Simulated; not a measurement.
# CuCl: photoexcited carriers and the lattice, part 2 of 3

Aim: how do the phonons, stress and gap of CuCl respond when electrons are lifted over the gap? The cell was relaxed beforehand at this level; its volume lies 9.6 % under that of the starting entry.

DFT LDA, scalar-relativistic, plane waves, PAW.

So far, gap on the ground-state mesh (eV): step 2 (tight relaxation) 0.632; step 3 (ground state, excited electrons 0 e/cell) 0.633. The relaxed cell has a = 5.208 Å (conventional setting).

**4. Phonons, excited electrons 0 e/cell**

The force constants come from forces on displaced atoms.

Contents of input.yaml:

```yaml
crystal:
  lattice:
    - [1.84125991, 1.0630517414, 3.0065193945]
    - [-1.84125991, 1.0630517414, 3.0065193945]
    - [0.0, -2.1261039727, 3.0065192212]
  atoms:
    - { symbol: Cu, position: [0.9914899884, 0.9914899884, 0.9914899884] }
    - { symbol: Cl, position: [0.2415100116, 0.2415100116, 0.2415100116] }
kpoints:
  mp_grid: { grid: [12, 12, 12] }
hamiltonian:
  xc: lda
scf:
  occupations: { method: fermi_dirac, width: 0.1 }
  n_extra_bands: 8
output:
  eigenvalues: true
phonons:
  method: fd
  supercell: [2, 2, 2]
  temperatures: { t_max: 1000, t_step: 50 }
  qpath:
    path:
      - [[0.0, 0.0, 0.0], [0.5, 0.49997278, -2.722e-05], [0.62499319, 0.62495917, 0.24996598]]
      - [[0.74997959, 0.37493876, 0.37495917], [0.0, 0.0, 0.0], [0.49998639, 0.49995917, 0.49997278], [0.74998639, 0.49994556, 0.24995917], [0.5, 0.49997278, -2.722e-05]]
    npoints: 10
```

On the command line:

```bash
dft run input.yaml --threads 4 --pin off --max-ram 8192MiB --backend cpu --events-out ev --progress --plain --runs-dir out
```

Numbers of over 12 decimals in the logs are rounded to 6 here.

Log:

```text
Warning: phonons: the dynamical matrix that this run interpolates holds no multipole term above the dipole-dipole one, and a site of this crystal is no centre of inversion, so its interpolated transverse optical and acoustic branches and sound speeds can stay off near Gamma, and the density of states and the thermodynamics with them. What a run solves at a wave vector of phonons.qpoints, Gamma apart, where the deck admits one, is free of this, and under fd what a larger phonons.supercell samples
[...]
Crystal: 16 atoms, lattice volume = 282.472 Å³
Basis set: ecut = 420 eV, 5577 PW (Γ)
Bands: 168, of which v1, the nominal top of the filled ones, is band 104 counted from 1 (103 counted from 0)
Symmetry: 48 space group operations
k-points: 32 of 216 (time reversal used)
[...]
SCF iter   1: F=—  HF=-60804.544319 eV  |F-HF|=—  |Δ(HF+E_count)|=         —  Δρ=1.68e-7  dr2=3.18e-11  ethr=1.00e-12  ⟨swp⟩=3.0  Hψ=12450  notcnv=0
[...]
SCF iter   2: F=-60804.544319 eV  HF=-60804.544319 eV  |F-HF|=7.28e-12  |Δ(HF+E_count)|=  1.46e-11  Δρ=7.64e-8  dr2=1.11e-11  ethr=1.00e-12  ⟨swp⟩=3.0  Hψ=11777  notcnv=0
SCF 1 converged in 2 iterations: F = -60804.544319 eV  dr2 = 1.11e-11
[...]
Crystal: 2 atoms, lattice volume = 35.309 Å³
Basis set: ecut = 420 eV, 701 PW (Γ), exchange–correlation on 50×50×50 points (8 copies of the dense FFT grid, shifted against one another)
Bands: 21, of which v1, the nominal top of the filled ones, is band 13 counted from 1 (12 counted from 0)
Symmetry: 6 space group operations
k-points: 189 of 1728 (time reversal used)
[...]
SCF iter   3: F=-7600.568040 eV  HF=-7600.568040 eV  |F-HF|=7.28e-12  |Δ(HF+E_count)|=  6.18e-11  Δρ=2.80e-7  dr2=1.17e-11  ethr=1.00e-12  ⟨swp⟩=1.0  Hψ=9605  notcnv=0
SCF 2 converged in 3 iterations: F = -7600.568040 eV  dr2 = 1.17e-11
[...]
k-points: 476 of 1728 (irreducible under 2 space group operations, time reversal used)
[...]
SCF iter   5: F=-7600.567972 eV  HF=-7600.567972 eV  |F-HF|=0.00e0  |Δ(HF+E_count)|=  3.55e-11  Δρ=1.13e-7  dr2=2.34e-12  ethr=1.00e-12  ⟨swp⟩=7.0  Hψ=44952  notcnv=0
SCF 3 converged in 5 iterations: F = -7600.567972 eV  dr2 = 2.34e-12
NSCF: frozen V_eff on 2 k-points
DFPT response loops at Γ: preconditioner auto → none (the input reference at scf.mixing.eps_inf says where Resta's filter doesn't serve); β = 0.50; Broyden in place of MSR1
[...]
WARN: field response: ε∞, Z* and everything formed from them stand on the 12×12×12 k-mesh, whose period is 15.32 times the interband length at k = (0.0000, 0.0000, 0.0000), direct gap 0.632 eV, 14 or more, which is no proof that they serve; inside a basis, on 16×16×16 points, no mesh in reach settles the response, and the basis was left for a k-mesh; to see whether they do, compare them with a `dielectric:` run's on a denser mesh, and where they differ type that run's in phonons.non_analytic_term
Symmetry: 2 space group operations
k-points: 68 of 216 (time reversal used)
[...]
SCF iter  10: F=-60804.544298 eV  HF=-60804.544298 eV  |F-HF|=1.46e-11  |Δ(HF+E_count)|=    0.00e0  Δρ=3.18e-8  dr2=2.29e-12  ethr=1.00e-12  ⟨swp⟩=5.0  Hψ=36598  notcnv=0
SCF 4 converged in 10 iterations: F = -60804.544298 eV  dr2 = 2.29e-12
[...]
SCF iter   4: F=-60804.544298 eV  HF=-60804.544298 eV  |F-HF|=2.91e-11  |Δ(HF+E_count)|=  7.28e-12  Δρ=5.23e-8  dr2=3.68e-12  ethr=1.00e-12  ⟨swp⟩=4.0  Hψ=38420  notcnv=0
SCF 5 converged in 4 iterations: F = -60804.544298 eV  dr2 = 3.68e-12
[...]
SCF iter   9: F=-60804.544308 eV  HF=-60804.544308 eV  |F-HF|=7.28e-12  |Δ(HF+E_count)|=    0.00e0  Δρ=3.45e-8  dr2=2.48e-12  ethr=1.00e-12  ⟨swp⟩=5.0  Hψ=36526  notcnv=0
SCF 6 converged in 9 iterations: F = -60804.544308 eV  dr2 = 2.48e-12
[...]
SCF iter   6: F=-60804.544309 eV  HF=-60804.544309 eV  |F-HF|=7.28e-12  |Δ(HF+E_count)|=  7.28e-12  Δρ=2.65e-8  dr2=1.25e-12  ethr=1.00e-12  ⟨swp⟩=5.0  Hψ=33555  notcnv=0
SCF 7 converged in 6 iterations: F = -60804.544309 eV  dr2 = 1.25e-12
SCF converged after 2 iterations
Free energy (F): -60804.544319 eV
[...]
Internal energy: -60804.541521 eV  (E = F + TS)
E sigma→0 (E₀):  -60804.542920 eV
Entropy (-TS):   -0.002798 eV (-0.175 meV/atom)
Fermi energy:    9.092177 eV
[...]
--- Forces (eV/Å), atoms counted from 1 ---
  atom   1  Cu     0.00000000    -0.00000000     0.00006080
  atom   2  Cl     0.00000000     0.00000000    -0.00006071
  atom   3  Cu    -0.00000000    -0.00000000     0.00006080
  atom   4  Cl     0.00000000     0.00000000    -0.00006071
  atom   5  Cu     0.00000000    -0.00000000     0.00006080
  atom   6  Cl    -0.00000000     0.00000000    -0.00006071
  atom   7  Cu     0.00000000    -0.00000000     0.00006080
  atom   8  Cl     0.00000000     0.00000000    -0.00006071
  atom   9  Cu     0.00000000    -0.00000000     0.00006080
  atom  10  Cl     0.00000000     0.00000000    -0.00006071
  atom  11  Cu    -0.00000000    -0.00000000     0.00006080
  atom  12  Cl    -0.00000000     0.00000000    -0.00006071
  atom  13  Cu     0.00000000    -0.00000000     0.00006080
  atom  14  Cl     0.00000000     0.00000000    -0.00006071
  atom  15  Cu     0.00000000    -0.00000000     0.00006080
  atom  16  Cl     0.00000000     0.00000000    -0.00006071
  max |Σ_I F_I| component: 7.08e-7 eV/Å
--- Band table (eV; the first three rows and the last of 32) ---
  k-point 0: bands = [... 100 lower, 7.8340, 8.5817, 8.5819, 8.5819, 9.2145, 11.5227, 11.5234, 11.5234, ... 60 higher]
  k-point 1: bands = [... 100 lower, 7.8958, 8.3000, 8.5363, 8.5364, 9.6166, 11.5005, 11.8033, 11.8039, ... 60 higher]
  k-point 2: bands = [... 100 lower, 8.0492, 8.0495, 8.4119, 8.4120, 10.3171, 11.3677, 12.3557, 12.3562, ... 60 higher]
  k-point 31: bands = [... 100 lower, 8.2375, 8.2375, 8.2375, 8.2375, 10.9756, 10.9756, 12.6655, 12.6655, ... 60 higher]
--- Phonons: 4 displaced members + reference (amplitude 0.0025 Å, Σ member SCF iterations 29) ---
  symmetry images taken by strict's conditions (phonons.symmetry_images: auto; settled by no image being taken that strict refuses)
  ASR residual: 3.952e-5 → 0.000e0 eV/Å²; symmetrization residual: 4.731e-5 eV/Å²
  largest component of a force at the reference: 6.1e-5 eV/Å
  ASR residual per site (eV/Å²): 3.95e-5 1.11e-5
  Γ frequencies (cm⁻¹): 0.00 0.00 0.00 189.93 189.99 189.99
  Unit cell's response to a homogeneous field, on a k mesh of 12×12×12: 2 representative field directions (Σ response iterations 15)
  ε∞ (high-frequency dielectric tensor):
        5.564691     0.000000     0.000000
       -0.000000     5.564691     0.000000
       -0.000000     0.000000     5.563746
  ε⁰ (static dielectric tensor): not given — the deck does not say what the cell's rigid motions are, and on a molecule in a box or a wire the rigid rotations would enter the sum over the modes at Γ. For a crystal or a slab, whose only rigid motions are the translations, set phonons.rigid_motions: translations.
  Born effective charges Z* (e; rows j = field, columns β = displacement):
    site 0:
         1.00770    0.00000    0.00000
         0.00000    1.00770    0.00000
         0.00000    0.00000    1.00757
    site 1:
        -1.00770   -0.00000   -0.00000
         0.00000   -1.00770   -0.00000
         0.00000   -0.00000   -1.00757
  Z* charge neutrality: 2.882e-5 e pre-enforcement
  k-mesh period / interband length: 44.2 Å / 2.88 Å = 15.32 at k = (0.0000, 0.0000, 0.0000), direct gap 0.632 eV — 14 or more, which is no proof of convergence
  optical modes at Γ without the LO–TO term, one row a degenerate level:
      ω (cm⁻¹)  modes    IR ((D/Å)²/amu)
        189.93      1             1.0293
        189.99      2             2.0590
  optical modes at Γ + LO–TO along q̂ = [1.0000, 0.0000, 0.0000]:
      ω (cm⁻¹)  modes    IR ((D/Å)²/amu)
        189.93      1             1.0293
        189.99      1             1.0295
        217.42      1             1.0295
  optical modes at Γ + LO–TO along q̂ = [0.0000, 1.0000, 0.0000]:
      ω (cm⁻¹)  modes    IR ((D/Å)²/amu)
        189.93      1             1.0293
        189.99      1             1.0295
        217.42      1             1.0295
  optical modes at Γ + LO–TO along q̂ = [0.0000, 0.0000, 1.0000]:
      ω (cm⁻¹)  modes    IR ((D/Å)²/amu)
        189.99      2             2.0590
        217.37      1             1.0293
  density of states and harmonic sums: on the 20×20×20 q-mesh, interpolated from the force constants of a 2×2×2 supercell (with the dipole–dipole term)
  largest difference from the sums on the solved wave vectors: F 6.13e-2 eV, S 9.36e-5 and C_V 3.23e-5 eV/K
  zero-point energy: 0.058818 eV/cell   skipped modes (ω ≤ 0): 3   left out of the sums: 6.25e-5 of the cell's modes: C_V's classical limit lies that fraction below 3 k_B per atom; for a crystal, a wire or a layer, F and S can be off by more, and a phonons.interpolated_qmesh denser along its periods is the remedy for the sampling
```

It took 5.8 min on 4 threads of Arm Neoverse V2, shared host; peak memory 3.7 GiB.

This step gave:

```yaml
free_energy: -60804.5443 eV
smearing_term_ts: 0.002798 eV
supercell_atoms: 16
gamma_frequencies: 0, 0, 0, 189.9, 190.0, 190.0 cm⁻¹ (negative: imaginary), no LO-TO term
eps_static_absent: rigid_motions_undeclared
lowest_on_path: 0 cm⁻¹
zero_point_energy: 0.05882 eV/cell
point_group: 3m
unstable_on_mesh: no
share_imaginary: 0
highest_frequency: 285.8 cm⁻¹
mean_frequency: 158.1 cm⁻¹
phonon_gap: 134.7, 189.9 cm⁻¹, widest gap in the spectrum
debye_temperature_moment2: 340 K, from the second moment of the spectrum
log_mean_frequency: 123.6 cm⁻¹
```

LO-TO term included. The phonon branches at the labelled points (cm⁻¹):

| point | branch 1 | branch 2 | branch 3 | branch 4 | branch 5 | branch 6 |
| --- | --- | --- | --- | --- | --- | --- |
| Γ | 0 | 0 | 0 | 190 | 190 | 217 |
| halfway | 33 | 33 | 107 | 225 | 225 | 242 |
| X | 45 | 45 | 135 | 257 | 257 | 274 |
| halfway | 44 | 56 | 132 | 254 | 258 | 274 |
| U | 43 | 72 | 127 | 248 | 259 | 274 |
| jump to K | 43 | 72 | 127 | 248 | 259 | 274 |
| halfway | 32 | 60 | 99 | 212 | 228 | 254 |
| Γ | 0 | 0 | 0 | 190 | 190 | 217 |
| halfway | 27 | 27 | 99 | 208 | 208 | 250 |
| L | 36 | 36 | 122 | 224 | 224 | 286 |
| halfway | 44 | 69 | 120 | 236 | 242 | 280 |
| W | 63 | 65 | 125 | 254 | 257 | 272 |
| halfway | 54 | 55 | 130 | 256 | 257 | 273 |
| X | 45 | 45 | 135 | 257 | 257 | 274 |

The phonon branches as a text plot (rows in cm⁻¹):

```
    280 |                  *                   **********
    268 |         ********* ****              *          ********
    256 |       *************   *            *          *********
    244 |      * *       *** **  *         **         ***
    233 |    ** *           ***** **      *        ****
    221 |*******               * *  ******    ******
    209 |   ***                 ****        **
    197 | **                      ****  ****
    185 |*                            **
    173 |
    161 |
    149 |
    137 |         ******                                      ***
    125 |        *      ****                    **************
    113 |       *           ***              ***
    101 |      *               **           *
     89 |    **                  *         *
     78 |   *             *****   **                   **
     66 |               **     **         *          **  ****
     54 |  *           *         *  *    *          *   *   ***
     42 |       ***************   **            ********       **
     30 | *  ***               ***  **  *   ****
     18 |  **                     ****   ***
      6 |**                          ****
         Γ           X  U|K            Γ         L        W     X
```

Tetrahedra on 20 20 20, mean over bins of 5 cm⁻¹. Table of phonon density of states by wavenumber; read off at these points:

| wavenumber (cm⁻¹) | phonon density of states (1/cm⁻¹/cell) |
| --- | --- |
| 2 | 8.0e-5 |
| 18 | 0.00398 |
| 28 | 0.0146 |
| 42 | 0.0708 |
| 58 | 0.0299 |
| 68 | 0.0352 |
| 72 | 0.0324 |
| 82 | 0.00247 |
| 98 | 0.00577 |
| 112 | 0.0198 |
| 122 | 0.0583 |
| 138 | 0 |
| 152 | 0 |
| 168 | 0 |
| 178 | 0 |
| 192 | 0.00282 |
| 208 | 0.0124 |
| 218 | 0.0225 |
| 232 | 0.0474 |
| 248 | 0.0524 |
| 252 | 0.0537 |
| 262 | 0.0134 |
| 272 | 0.0703 |
| 288 | 9.3e-4 |

On this path the spectrum ends at 286 cm⁻¹ (at L). No branch goes imaginary on this path.

**5. Self-consistent run, excited carriers**

input.yaml, the sections that differ from step 4:

```yaml
scf:
  occupations: { method: fermi_dirac, width: 0.1, conduction_electrons: 0.02 }
  n_extra_bands: 8
output:
  forces: true
  stress: true
  eigenvalues: true
  populations: true
# crystal, kpoints, hamiltonian: as in step 4
# phonons: removed
```

Log:

```text
[...]
Crystal: 2 atoms, lattice volume = 35.309 Å³
Basis set: ecut = 420 eV, 701 PW (Γ)
Bands: 22, of which v1, the nominal top of the filled ones, is band 13 counted from 1 (12 counted from 0)
Symmetry: 6 space group operations
[...]
k-points: 189 of 1728 (time reversal used)
[...]
k-point 1: bands = [... 9 lower, 6.5520, 8.2651, 8.5008, 8.5009, 9.6101, 14.9592, 15.2276, 15.2287, ... 5 higher]
  k-point 2: bands = [... 9 lower, 6.5419, 7.8395, 8.3761, 8.3761, 10.3117, 14.6832, 15.4858, 15.4866, ... 5 higher]
  k-point 188: bands = [... 9 lower, 6.6457, 6.7200, 7.7981, 7.7981, 11.5152, 15.6051, 15.6051, 15.7666, ... 5 higher]
--- Löwdin populations: 2 sites ---
  site symbol       q [e]
     0     Cu     18.4090
     1     Cl      7.3982
  spilling = 0.007416 (of n_electrons = 26.000000)
[key lines of the parts left out:]
SCF converged after 9 iterations
Free energy (F): -7600.550015 eV
Fermi energy:    9.287319 (holes 8.630631, electrons 9.944006) eV
P = ⅓ Tr σ = 0.2668 GPa (2.668 kbar)
```

It took 4.4 s on 4 threads; peak memory 0.42 GiB.

**6. Phonons, excited electrons 0.02 e/cell**

input.yaml, the sections that differ from step 5:

```yaml
output:
  eigenvalues: true
phonons:
  method: fd
  supercell: [2, 2, 2]
  temperatures: { t_max: 1000, t_step: 50 }
  qpath:
    path:
      - [[0.0, 0.0, 0.0], [0.5, 0.49997278, -2.722e-05], [0.62499319, 0.62495917, 0.24996598]]
      - [[0.74997959, 0.37493876, 0.37495917], [0.0, 0.0, 0.0], [0.49998639, 0.49995917, 0.49997278], [0.74998639, 0.49994556, 0.24995917], [0.5, 0.49997278, -2.722e-05]]
    npoints: 10
# crystal, kpoints, hamiltonian, scf: as in step 5
```

Log:

```text
[...]
Crystal: 2 atoms, lattice volume = 35.309 Å³
Basis set: ecut = 420 eV, 701 PW (Γ)
Bands: 22, of which v1, the nominal top of the filled ones, is band 13 counted from 1 (12 counted from 0)
Symmetry: 6 space group operations
k-points: 189 of 1728 (time reversal used)
[...]
k-point 31: bands = [... 9 lower, -60.0172, -60.0172, -60.0172, -60.0172, -60.0172, -60.0168, -60.0168, -60.0167, ... 159 higher]
[...]
ASR residual: 2.071e-4 → 0.000e0 eV/Å²; symmetrization residual: 8.543e-5 eV/Å²
  largest component of a force at the reference: 8.4e-5 eV/Å
  ASR residual per site (eV/Å²): 1.01e-4 2.07e-4
  Γ frequencies (cm⁻¹): 0.00 0.00 0.00 194.93 195.00 195.00
[...]
[key lines of the parts left out:]
SCF converged after 2 iterations
Free energy (F): -60804.400117 eV
Fermi energy:    9.287339 (holes 8.630666, electrons 9.944011) eV
```

The job ended after 4.5 min (4 threads; peak memory 3.4 GiB; 18 min of CPU time).

**7. Self-consistent run, excited carriers**

input.yaml, the sections that differ from step 6:

```yaml
scf:
  occupations: { method: fermi_dirac, width: 0.1, conduction_electrons: 0.08 }
  n_extra_bands: 8
output:
  forces: true
  stress: true
  eigenvalues: true
  populations: true
# crystal, kpoints, hamiltonian: as in step 6
# phonons: removed
```

Log:

```text
[...]
Crystal: 2 atoms, lattice volume = 35.309 Å³
Basis set: ecut = 420 eV, 701 PW (Γ)
Bands: 22, of which v1, the nominal top of the filled ones, is band 13 counted from 1 (12 counted from 0)
Symmetry: 6 space group operations
[...]
k-points: 189 of 1728 (time reversal used)
[...]
k-point 1: bands = [... 9 lower, 6.4216, 8.1575, 8.3921, 8.3922, 9.5915, 14.9409, 15.2092, 15.2103, ... 5 higher]
  k-point 2: bands = [... 9 lower, 6.4118, 7.7210, 8.2662, 8.2662, 10.2963, 14.6655, 15.4670, 15.4678, ... 5 higher]
  k-point 188: bands = [... 9 lower, 6.5127, 6.5864, 7.6878, 7.6878, 11.4933, 15.5834, 15.5834, 15.7531, ... 5 higher]
--- Löwdin populations: 2 sites ---
  site symbol       q [e]
     0     Cu     18.4147
     1     Cl      7.3968
  spilling = 0.007248 (of n_electrons = 26.000000)
[key lines of the parts left out:]
SCF converged after 9 iterations
Free energy (F): -7600.439050 eV
Fermi energy:    9.497178 (holes 8.344931, electrons 10.649425) eV
P = ⅓ Tr σ = 1.1780 GPa (11.780 kbar)
```

It took 4.2 s on 4 threads; peak memory 0.43 GiB; 16 s of CPU time.

**8. Phonons, excited electrons 0.08 e/cell**

input.yaml, the sections that differ from step 7:

```yaml
output:
  eigenvalues: true
phonons:
  method: fd
  supercell: [2, 2, 2]
  temperatures: { t_max: 1000, t_step: 50 }
  qpath:
    path:
      - [[0.0, 0.0, 0.0], [0.5, 0.49997278, -2.722e-05], [0.62499319, 0.62495917, 0.24996598]]
      - [[0.74997959, 0.37493876, 0.37495917], [0.0, 0.0, 0.0], [0.49998639, 0.49995917, 0.49997278], [0.74998639, 0.49994556, 0.24995917], [0.5, 0.49997278, -2.722e-05]]
    npoints: 10
# crystal, kpoints, hamiltonian, scf: as in step 7
```

Log:

```text
[...]
Crystal: 2 atoms, lattice volume = 35.309 Å³
Basis set: ecut = 420 eV, 701 PW (Γ)
Bands: 22, of which v1, the nominal top of the filled ones, is band 13 counted from 1 (12 counted from 0)
Symmetry: 6 space group operations
k-points: 189 of 1728 (time reversal used)
[...]
k-point 31: bands = [... 9 lower, -60.1803, -60.1803, -60.1803, -60.1803, -60.1803, -60.1798, -60.1798, -60.1798, ... 159 higher]
[...]
ASR residual: 2.643e-5 → 0.000e0 eV/Å²; symmetrization residual: 7.707e-5 eV/Å²
  largest component of a force at the reference: 1.4e-4 eV/Å
  ASR residual per site (eV/Å²): 2.64e-5 1.45e-5
  Γ frequencies (cm⁻¹): 0.00 0.00 0.00 206.97 207.05 207.05
[...]
[key lines of the parts left out:]
SCF converged after 2 iterations
Free energy (F): -60803.512398 eV
Fermi energy:    9.497028 (holes 8.344712, electrons 10.649345) eV
```

Wall time 4.8 min (4 threads); peak memory 3.4 GiB.

(Part 2 of 3 ends here.)

[Launcher and loader lines and one remark on files are left out of these logs.]

[Logs are printed without paths, hosts, clocks, repeated set-up lines and the standing remarks that a program may print on its own settings, such as how far it seeks lower states.]

[Hosts, paths, dates, database ids (printed as entryN), source tags and the programs' standing remarks are cut or masked in the printed files.]
